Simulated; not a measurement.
# V_F (0) in a 64-atom cell of KAsF6 (R-3)

One charge state (0) of a vacancy in KAsF6 (R-3), run in a cell of 64 host atoms with 1 F taken out.

Method: plane-wave PAW DFT, PBEsol; relaxation and single points of a defect supercell.

## Step 1: Set-up

The cell holds 63 atoms: 8 K, 8 As and 47 F. Cell: a = 9.871 Å, b = 9.871 Å, c = 9.871 Å, α = 98.2°, β = 98.2°, γ = 98.2°. It derives from KAsF6 (space group R-3). Nearest the centre at fractional (0.388, 0.361, 0.538): As57 at 1.75 Å, F36 at 2.46 Å, F22 at 2.46 Å, F42 at 2.50 Å, F31 at 2.50 Å, K9 at 2.91 Å, F15 at 2.93 Å, F11 at 2.93 Å.

As a file:

```xyz
63
Lattice="7.4595 4.3068 4.8216 -7.4595 4.3068 4.8216 0.0000 -8.6135 4.8216" Properties=species:S:1:pos:R:3 pbc="T T T"
K     0.0000    0.0000    3.6162
As    0.0000    0.0000    0.0000
F    -2.4125    1.6239    3.4377
F    -0.2001   -2.9012    3.4377
F    -2.6126   -1.2774    3.7947
F     0.2001    2.9012    3.7947
F     2.4125   -1.6239    3.7947
F     2.6126    1.2774    3.4377
K     0.0000   -4.3068    6.0271
As    0.0000   -4.3068    2.4108
F    -2.4125   -2.6829    5.8485
F    -0.2001   -7.2080    5.8485
F    -2.6126   -5.5841    6.2056
F     2.4125   -5.9306    6.2056
F     2.6126   -3.0294    5.8485
K    -3.7298    2.1534    6.0271
As   -3.7298    2.1534    2.4108
F    -6.1423    3.7773    5.8485
F    -3.9298   -0.7478    5.8485
F    -6.3423    0.8760    6.2056
F    -3.5297    5.0546    6.2056
F    -1.3173    0.5295    6.2056
F    -1.1172    3.4307    5.8485
K    -3.7298   -2.1534    8.4379
As   -3.7298   -2.1534    4.8216
F    -6.1423   -0.5295    8.2594
F    -3.9298   -5.0546    8.2594
F    -6.3423   -3.4307    8.6164
F    -3.5297    0.7478    8.6164
F    -1.3173   -3.7773    8.6164
F    -1.1172   -0.8760    8.2594
K     3.7298    2.1534    6.0271
As    3.7298    2.1534    2.4108
F     1.3173    3.7773    5.8485
F     3.5297   -0.7478    5.8485
F     1.1172    0.8760    6.2056
F     3.9298    5.0546    6.2056
F     6.1423    0.5295    6.2056
F     6.3423    3.4307    5.8485
K     3.7298   -2.1534    8.4379
As    3.7298   -2.1534    4.8216
F     1.3173   -0.5295    8.2594
F     3.5297   -5.0546    8.2594
F     1.1172   -3.4307    8.6164
F     3.9298    0.7478    8.6164
F     6.1423   -3.7773    8.6164
F     6.3423   -0.8760    8.2594
K     0.0000    4.3068    8.4379
As    0.0000    4.3068    4.8216
F    -2.4125    5.9306    8.2594
F    -0.2001    1.4055    8.2594
F    -2.6126    3.0294    8.6164
F     0.2001    7.2080    8.6164
F     2.4125    2.6829    8.6164
F     2.6126    5.5841    8.2594
K     0.0000    0.0000   10.8487
As    0.0000    0.0000    7.2325
F    -2.4125    1.6239   10.6702
F    -0.2001   -2.9012   10.6702
F    -2.6126   -1.2774   11.0272
F     0.2001    2.9012   11.0272
F     2.4125   -1.6239   11.0272
F     2.6126    1.2774   10.6702
```

Known beforehand: the electronic dielectric constant, (1.98, 1.98, 2.03), and the static one, (8.00, 8.00, 5.61), from a response run on this crystal (DFPT, PBEsol) at that run's own cell.

The cell's shortest repeat is 9.9 Å.

The run is spin-polarised, with the moment locked to 1 μB.

## Step 2: Relaxing the atoms, PBEsol

Each atom starts 0.05 Å or so off its site in a random direction. Forces are taken at one point at (¼, ¼, ¼). The electron count is odd, so at least one spin is unpaired; this run locks the moment at 1 μB.

Input file q0_M1.relax/input.yaml:

```yaml
crystal:
  lattice:
    - [3.72977323, 2.15338558, 2.41082324]
    - [-3.72977323, 2.15338558, 2.41082324]
    - [0.0, -4.30677116, 2.41082324]
  atoms:
    - { symbol: K, position: [0.5, 0.5, 0.5] }
    - { symbol: As, position: [0.0, 0.0, 0.0] }
    - { symbol: F, position: [0.27758829, 0.92441315, 0.22395147] }
    - { symbol: F, position: [0.22395147, 0.27758829, 0.92441315] }
    - { symbol: F, position: [0.07558685, 0.77604853, 0.72241171] }
    - { symbol: F, position: [0.77604853, 0.72241171, 0.07558685] }
    - { symbol: F, position: [0.72241171, 0.07558685, 0.77604853] }
    - { symbol: F, position: [0.92441315, 0.22395147, 0.27758829] }
  supercell: [2, 2, 2]
  defects: [{ vacancy: 13 }]
basis:
  ecutwfc: 420
  xc_grid: 2
hamiltonian:
  xc: pbesol
kpoints:
  mp_grid: { grid: [1, 1, 1], shift: [0.25, 0.25, 0.25] }
magnetization:
  spin_polarized: true
  initial_magnetization: 1
  spin_locking: { lock_magnetization: hard }
scf:
  occupations: { method: fixed }
  max_iter: 60
output:
  forces: true
  charged_corrections: { epsilon: [1.98, 1.98, 2.03], static_epsilon: [8.0, 8.0, 5.61] }
relax:
  f_tol: 0.02
  max_steps: 80
  random_displacement: { amplitude: 0.05, seed: 298 }
checkpoint:
  write: "../q0_M1.relax.run"
  compress: false
  write_wavefunctions: true
  write_every: 100000
```

Run with:

```console
dft run input.yaml --threads 4 --pin off --max-ram 7536MiB --backend cpu --events-out ev --progress --plain --runs-dir out
```

Numbers of over 12 decimals in the logs are rounded to 6 here.

The log of the run:

```text
[... repeated set-up lines and file paths are left out, and long positions are rounded to six places ...]
Engine: dft, aarch64-unknown-linux-gnu
Pseudopotentials: kind: paw
Pseudopotential: K, paw, valence charge 9, recommended cutoff 420 eV (normal), K.paw
Pseudopotential: As, paw, valence charge 15, recommended cutoff 420 eV (normal), As.paw
Pseudopotential: F, paw, valence charge 7, recommended cutoff 420 eV (normal), F.paw
Functional definition: PBEsol
  exchange = pbesol_x
  correlation = pbesol_c
Crystal: 63 atoms, lattice volume = 929.417 Å³
Basis set: ecut = 420 eV, 18215 PW (Γ), exchange–correlation on 144×144×144 points (8 copies of the dense FFT grid, shifted against one another)
Bands: 324, of which v1, the nominal top of the filled ones, is band 261 counted from 1 (260 counted from 0)
Symmetry: 1 space group operations
k-points: 1
Non-local potential: K, projectors of the file, l = 0: 3, l = 1: 2, l = 2: 2
Non-local potential: As, projectors of the file, l = 0: 2, l = 1: 2, l = 2: 3, l = 3: 1
Non-local potential: F, projectors of the file, l = 0: 2, l = 1: 2, l = 2: 1
PAW form: soft (Blöchl's): semilocal exchange-correlation on the pseudo side does not see the compensation charge
PAW frozen core: K, regenerated for the run's functional, and the local potential with it (the file was generated under x = pbe(κ = 0.804, μ = 0.219515), c = pbe(β = 0.066725))
PAW frozen core: As, regenerated for the run's functional, and the local potential with it (the file was generated under x = pbe(κ = 0.804, μ = 0.219515), c = pbe(β = 0.066725))
PAW frozen core: F, regenerated for the run's functional, and the local potential with it (the file was generated under x = pbe(κ = 0.804, μ = 0.219515), c = pbe(β = 0.066725))
PAW one-centre angular grid: K, 110 points (default); XC on 64 Gauss nodes
PAW one-centre angular grid: As, 590 points (default); XC on 64 Gauss nodes
PAW one-centre angular grid: F, 110 points (default); XC on 64 Gauss nodes
Initial density: superposition of atomic densities (chi_scale 0.1, normalization cell, long waves kept (reshape's long-wave potential 0.22 eV rms))
Starting moments: Σ|m| = 1 μB on 63 of 63 sites
Initial wavefunctions: pseudopotential atomic-orbital guess
Functional: x = pbesol(κ = 0.804, μ = 0.123457), c = pbesol(β = 0.046)
SCF iter   1: F=—  HF=-88303.339073 eV  |F-HF|=—  |Δ(HF+E_count)|=         —  Δρ=4.77e-2 (↑4.67e-2 ↓4.77e-2)  dr2=6.24e1  dr2_m=2.99e-1  M=1.000 μB ∫|m|=1.094 μB  β_m=0.30  ethr=3.10e-3  ⟨swp⟩=4.0  Hψ=2320  notcnv=0  defer=118
preconditioner: auto → Resta (q_TF=auto, 2.477 Å⁻¹)  ε∞=3.4  [insulator: Δε(μ)=1.788 eV  Ē_g=16.220 eV  n_scr=230 (ndim 8)  ℏωp=25.1 eV  f_vac=0.123  ε∞_Penn≈3.4]
spin=Collinear: Resta preconditioning applied to the charge; magnetization (m = ρ↑ − ρ↓) channel mixes plain (no charge-response kernel on spin).
SCF iter   2: F=—  HF=-88287.334565 eV  |F-HF|=—  |Δ(HF+E_count)|=    1.60e1  Δρ=2.86e-2 (↑2.79e-2 ↓2.86e-2)  dr2=2.58e1  dr2_m=1.58e-1  M=1.000 μB ∫|m|=1.086 μB  β_m=0.51  ethr=3.10e-3  ⟨swp⟩=3.0  Hψ=1158  notcnv=0  defer=123
SCF iter   3: F=—  HF=-88275.517555 eV  |F-HF|=—  |Δ(HF+E_count)|=    1.18e1  Δρ=8.55e-3 (↑8.34e-3 ↓8.55e-3)  dr2=3.54e0  dr2_m=1.18e-2  M=1.000 μB ∫|m|=1.072 μB  β_m=0.60  ethr=3.10e-3  ⟨swp⟩=3.0  Hψ=1010  notcnv=0  defer=114
SCF iter   4: F=—  HF=-88273.887196 eV  |F-HF|=—  |Δ(HF+E_count)|=    1.63e0  Δρ=3.08e-3 (↑3.04e-3 ↓3.08e-3)  dr2=4.34e-1  dr2_m=2.42e-4  M=1.000 μB ∫|m|=1.069 μB  β_m=0.80  ethr=6.79e-4  ⟨swp⟩=2.5  Hψ=1142  notcnv=0  defer=123
SCF iter   5: F=—  HF=-88273.811930 eV  |F-HF|=—  |Δ(HF+E_count)|=   7.53e-2  Δρ=1.56e-3 (↑1.50e-3 ↓1.56e-3)  dr2=5.98e-2  dr2_m=1.49e-4  M=1.000 μB ∫|m|=1.067 μB  β_m=0.73  ethr=8.34e-5  ⟨swp⟩=3.0  Hψ=995  notcnv=0  defer=123
SCF iter   6: F=—  HF=-88273.803013 eV  |F-HF|=—  |Δ(HF+E_count)|=   8.92e-3  Δρ=5.83e-4 (↑5.48e-4 ↓5.83e-4)  dr2=8.63e-3  dr2_m=2.05e-5  M=1.000 μB ∫|m|=1.067 μB  β_m=0.78  ethr=1.15e-5  ⟨swp⟩=3.0  Hψ=1225  notcnv=0  defer=123
SCF iter   7: F=—  HF=-88273.806559 eV  |F-HF|=—  |Δ(HF+E_count)|=   3.55e-3  Δρ=2.21e-4 (↑2.01e-4 ↓2.21e-4)  dr2=1.16e-3  dr2_m=4.28e-6  M=1.000 μB ∫|m|=1.067 μB  β_m=0.67  ethr=1.66e-6  ⟨swp⟩=2.0  Hψ=1049  notcnv=0  defer=123
SCF iter   8: F=—  HF=-88273.806637 eV  |F-HF|=—  |Δ(HF+E_count)|=   7.85e-5  Δρ=5.06e-5 (↑4.90e-5 ↓5.06e-5)  dr2=9.36e-5  dr2_m=1.56e-7  M=1.000 μB ∫|m|=1.067 μB  β_m=0.82  ethr=2.22e-7  ⟨swp⟩=2.0  Hψ=1058  notcnv=0  defer=123
SCF iter   9: F=—  HF=-88273.806779 eV  |F-HF|=—  |Δ(HF+E_count)|=   1.42e-4  Δρ=4.27e-5 (↑3.80e-5 ↓4.27e-5)  dr2=3.90e-5  dr2_m=1.94e-7  M=1.000 μB ∫|m|=1.067 μB  β_m=0.73  ethr=1.80e-8  ⟨swp⟩=2.0  Hψ=1057  notcnv=0  defer=123
SCF iter  10: F=-88273.806780 eV  HF=-88273.806780 eV  |F-HF|=2.16e-7  |Δ(HF+E_count)|=   1.25e-6  Δρ=1.69e-5 (↑1.58e-5 ↓1.69e-5)  dr2=6.80e-6  dr2_m=2.14e-8  M=1.000 μB ∫|m|=1.067 μB  ethr=1.92e-9  ⟨swp⟩=2.0  Hψ=1982  notcnv=0
SCF 1 converged in 10 iterations: F = -88273.806780 eV  dr2 = 6.80e-6
  greatest PAW one-centre occupation: 1.000 electrons in one spin orbital (limit 2), on the As atom at site 16 (counted from 0), in its partial waves of l = 2
relax step   1: F+E_penalty+E_count = -88273.80677966 eV  Δ(F+E_penalty+E_count) = +0.000e0 eV  max|allowed force component| = 3.429e0 eV/Å  Δτ_max = 0.0000 Å  (10 SCF iters, dr2 threshold 1.00e-5 eV, accepted)
[... the SCF cycles and remarks between the steps are left out from here to the last step ...]
relax step   2: F+E_penalty+E_count = -88274.77620586 eV  Δ(F+E_penalty+E_count) = -9.694e-1 eV  max|allowed force component| = 2.349e0 eV/Å  Δτ_max = 0.1914 Å  (7 SCF iters, dr2 threshold 1.00e-4 eV, accepted)
relax step   3: F+E_penalty+E_count = -88275.17212610 eV  Δ(F+E_penalty+E_count) = -3.959e-1 eV  max|allowed force component| = 4.566e-1 eV/Å  Δτ_max = 0.1514 Å  (7 SCF iters, dr2 threshold 1.00e-4 eV, accepted)
relax step   4: F+E_penalty+E_count = -88275.20968376 eV  Δ(F+E_penalty+E_count) = -3.756e-2 eV  max|allowed force component| = 1.597e-1 eV/Å  Δτ_max = 0.0654 Å  (7 SCF iters, dr2 threshold 1.30e-5 eV, accepted)
relax step   5: F+E_penalty+E_count = -88275.21521839 eV  Δ(F+E_penalty+E_count) = -5.535e-3 eV  max|allowed force component| = 8.554e-2 eV/Å  Δτ_max = 0.0465 Å  (7 SCF iters, dr2 threshold 1.59e-6 eV, accepted)
relax step   6: F+E_penalty+E_count = -88275.22157632 eV  Δ(F+E_penalty+E_count) = -6.358e-3 eV  max|allowed force component| = 2.158e-2 eV/Å  Δτ_max = 0.0522 Å  (7 SCF iters, dr2 threshold 8.95e-7 eV, accepted)
relax step   7: F+E_penalty+E_count = -88275.22303244 eV  Δ(F+E_penalty+E_count) = -1.456e-3 eV  max|allowed force component| = 5.523e-3 eV/Å  Δτ_max = 0.0251 Å  (8 SCF iters, accepted)
SCF iter   1: F=—  HF=-88275.224481 eV  |F-HF|=—  |Δ(HF+E_count)|=         —  Δρ=1.28e-3 (↑1.22e-3 ↓1.28e-3)  dr2=1.12e-2  dr2_m=2.74e-4  M=1.000 μB ∫|m|=1.082 μB  β_m=0.30  ethr=2.83e-5  ⟨swp⟩=5.0  Hψ=1327  notcnv=0  defer=123
SCF iter   2: F=—  HF=-88275.223171 eV  |F-HF|=—  |Δ(HF+E_count)|=   1.31e-3  Δρ=8.71e-4 (↑8.32e-4 ↓8.71e-4)  dr2=4.92e-3  dr2_m=1.42e-4  M=1.000 μB ∫|m|=1.082 μB  β_m=0.59  ethr=2.14e-6  ⟨swp⟩=1.0  Hψ=696  notcnv=0  defer=122
SCF iter   3: F=—  HF=-88275.222664 eV  |F-HF|=—  |Δ(HF+E_count)|=   5.07e-4  Δρ=8.49e-5 (↑8.20e-5 ↓8.49e-5)  dr2=7.13e-5  dr2_m=2.21e-6  M=1.000 μB ∫|m|=1.082 μB  β_m=0.63  ethr=9.45e-7  ⟨swp⟩=2.0  Hψ=1055  notcnv=0  defer=123
SCF iter   4: F=—  HF=-88275.223365 eV  |F-HF|=—  |Δ(HF+E_count)|=   7.01e-4  Δρ=3.02e-5 (↑2.96e-5 ↓3.02e-5)  dr2=1.73e-5  dr2_m=2.12e-7  M=1.000 μB ∫|m|=1.082 μB  β_m=0.66  ethr=1.37e-8  ⟨swp⟩=2.0  Hψ=1047  notcnv=0  defer=112
SCF iter   5: F=—  HF=-88275.223367 eV  |F-HF|=—  |Δ(HF+E_count)|=   2.30e-6  Δρ=7.35e-6 (↑7.07e-6 ↓7.35e-6)  dr2=1.43e-6  dr2_m=4.86e-9  M=1.000 μB ∫|m|=1.082 μB  β_m=0.70  ethr=3.32e-9  ⟨swp⟩=2.0  Hψ=957  notcnv=0  defer=112
SCF iter   6: F=—  HF=-88275.223368 eV  |F-HF|=—  |Δ(HF+E_count)|=   2.07e-7  Δρ=4.18e-6 (↑3.50e-6 ↓4.18e-6)  dr2=3.73e-7  dr2_m=3.43e-9  M=1.000 μB ∫|m|=1.082 μB  β_m=0.64  ethr=2.75e-10  ⟨swp⟩=2.0  Hψ=1039  notcnv=0  defer=112
SCF iter   7: F=-88275.223368 eV  HF=-88275.223368 eV  |F-HF|=2.51e-8  |Δ(HF+E_count)|=  8.88e-10  Δρ=1.26e-6 (↑1.20e-6 ↓1.26e-6)  dr2=4.89e-8  dr2_m=1.29e-10  M=1.000 μB ∫|m|=1.082 μB  ethr=1.92e-11  ⟨swp⟩=4.0  Hψ=1742  notcnv=0
SCF 8 converged in 7 iterations: F = -88275.223368 eV  dr2 = 4.89e-8
relax step   8: F+E_penalty+E_count = -88275.22336773 eV  Δ(F+E_penalty+E_count) = -3.353e-4 eV  max|allowed force component| = 8.878e-3 eV/Å  Δτ_max = 0.0211 Å  (7 SCF iters, accepted)
NSCF: frozen V_eff on 1 k-points
the band table was solved once a step of the walk had ended and its energy, with any forces and stress, was formed, with the checks that follow a solve (2684 applications of the Hamiltonian). They found nothing against the state; [...]
SCF converged after 7 iterations
Stability checked in part: among states of this total moment the steps that led to this state did not find it unstable. No probe was made; neither looks for a lower state of another moment (fixed_total_moment; see scf.lower_state_search)
Magnetization: 1.0000 μB (261.0000 up, 260.0000 down)
Absolute magnetization: 1.0621 μB (∫|ρ↑−ρ↓|, with the PAW one-centre terms)
Spin contamination: 0.0015 ħ² per cell (⟨S²⟩ above its minimum at these occupations)
Per-site moments (μB) at R_I (Å): [(8.464178667128185e-5, 1.163080), (4.039582495668051e-6, 0.721606), (0.000226601, 0.722665), [... 60 left out ...]
Free energy (F): -88275.223368 eV
Harris-Foulkes:  -88275.223368 eV  (|F-HF|=2.51e-8)
Internal energy: -88275.223368 eV  (E = F + TS)
E sigma→0 (E₀):  -88275.223368 eV
Fermi energy:    3.168434 (↑ 3.168434, ↓ 0.532779) eV
--- Per-component energies (eV) ---
  E_band       = -5964.268228
  E_kinetic    = 12537.733297
  E_local      = -58711.650473  (includes V_loc(G=0)·N_el)
  E_nonlocal   = -1706.175882
  E_hartree    = 25094.418671
  E_xc         = -5364.006144
  E_vxc        = -6674.830108  (∫ρ·V_xc dr)
  E_paw        = -29612.300332  (= ΣΔE_a)
  E_vpaw       = -1598.278041  (= ΣTr[D̂ρ^β])
  E_aug_tail   = 0.095427  (compensation charges beyond the density's cutoff)
  E_ewald      = -30523.927247
  E_core_change = 10.589315  (= ΣΔE_core)
  E_smearing   = -0.000000  (= −TS)
  E_closure    = 0.000000  (closes the sum)
  Σ components = -88275.223368   (vs F -88275.223368, Δ=0.00e0)
--- Forces (eV/Å), atoms counted from 1 ---
  atom   1  K     -0.00203268     0.00086515     0.00013323
  atom   2  As    -0.00316067     0.00448314    -0.00281591
  [... 1 atom left out ...]
  atom   4  F      0.00236695     0.00036183    -0.00024188
  [... 4 atoms left out ...]
  atom   9  K     -0.00300662     0.00083712     0.00010096
  [... 1 atom left out ...]
  atom  11  F      0.00162789     0.00028230     0.00099231
  [... 3 atoms left out ...]
  atom  15  F     -0.00033397    -0.00219665     0.00153806
  [... 6 atoms left out ...]
  atom  22  F      0.00056266     0.00106472     0.00091774
  [... 8 atoms left out ...]
  atom  31  F      0.00118991     0.00291433     0.00066316
  [... 4 atoms left out ...]
  atom  36  F     -0.00000186     0.00097228     0.00060345
  [... 5 atoms left out ...]
  atom  42  F     -0.00209970     0.00014611    -0.00071635
  [... 14 atoms left out ...]
  atom  57  As     0.00137330    -0.00116615     0.00287146
  [... 6 atoms left out ...]
  max |Σ_I F_I| component: 7.34e-5 eV/Å
--- Band table (eV) ---
  k-point 0 ↑: bands = ["-34.6857", "-34.6834", "-34.6591", "-34.6582", [... 316 left out ...] "13.2884", "13.3086", "13.3250", "13.3545"]
  k-point 0 ↓: bands = ["-34.6856", "-34.6834", "-34.6590", "-34.6582", [... 316 left out ...] "13.3016", "13.3161", "13.3296", "13.3622"]
--- Relaxed structure (8 steps of the walk, 8 accepted, 0 SCFs on fresh bases) ---
  F+E_penalty+E_count = -88275.22336773 eV   max|allowed force component| = 8.878e-3 eV/Å
  atoms:
    - { symbol: K, position: [0.251385, 0.254295, 0.239304] }
    - { symbol: As, position: [-0.002667, -0.001942, 0.004257] }
    [... 1 atom left out ...]
    - { symbol: F, position: [0.112851, 0.135588, 0.471121] }
    [... 4 atoms left out ...]
    - { symbol: K, position: [0.236703, 0.238829, 0.763820] }
    [... 1 atom left out ...]
    - { symbol: F, position: [0.151996, 0.454056, 0.605243] }
    [... 3 atoms left out ...]
    - { symbol: F, position: [0.458229, 0.132768, 0.629831] }
    [... 6 atoms left out ...]
    - { symbol: F, position: [0.350731, 0.528960, 0.386118] }
    [... 8 atoms left out ...]
    - { symbol: F, position: [0.474431, 0.634742, 0.639298] }
    [... 4 atoms left out ...]
    - { symbol: F, position: [0.529736, 0.370176, 0.362137] }
    [... 5 atoms left out ...]
    - { symbol: F, position: [0.655744, 0.473309, 0.615760] }
    [... 14 atoms left out ...]
    - { symbol: As, position: [0.504670, 0.503986, 0.500411] }
    [... 6 atoms left out ...]
```

The job ended after 3.6 min (4 threads of Arm Neoverse V2, shared host; peak memory 3.3 GiB).

Step by step:

```tsv
step	energy less that of the first step (eV)	largest force component (eV/Å)
1	0.0000	3.4292
2	-0.9694	2.3491
3	-1.3653	0.4566
4	-1.4029	0.1597
5	-1.4084	0.0855
6	-1.4148	0.0216
7	-1.4163	0.0055
8	-1.4166	0.0089
```

The atoms that moved most (Å, from the sites as typed, ahead of the random displacement, the mean shift of all atoms taken out):

```tsv
atom	dx	dy	dz	length
F15	-0.184	0.153	0.035	0.242
F31	-0.078	0.150	0.168	0.238
K9	-0.015	-0.221	-0.055	0.228
F29	-0.209	0.017	0.044	0.214
F51	0.035	0.145	-0.144	0.207
F36	0.074	-0.116	-0.124	0.185
F42	0.044	0.092	0.150	0.181
F11	0.160	0.083	-0.011	0.181
```

The largest force component ends at 0.0089 eV/Å, within the tolerance of 0.02 eV/Å. The energy fell by 1.42 eV, counted from the randomly displaced start.

Neighbours of the ideal centre at the end:

```tsv
atom	distance (Å)
As57	1.804
F36	2.381
F22	2.417
F42	2.674
F15	2.690
F31	2.712
F11	2.754
K1	3.033
```

(Continued in part 2 of 2.)

[Logs are printed without paths, hosts, clocks, repeated set-up lines and the standing remarks that a program may print on its own settings, such as how far it seeks lower states.]

[Hosts, paths, dates, database ids (printed as entryN), source tags and the programs' standing remarks are cut or masked in the printed files.]

[A defect's name tells the site on which it was built; relaxed atoms can leave that site.]

[For some hosts the program warned that the k-mesh of the response run may be too coarse for force constants and the static dielectric constant; such warnings are not shown here.]
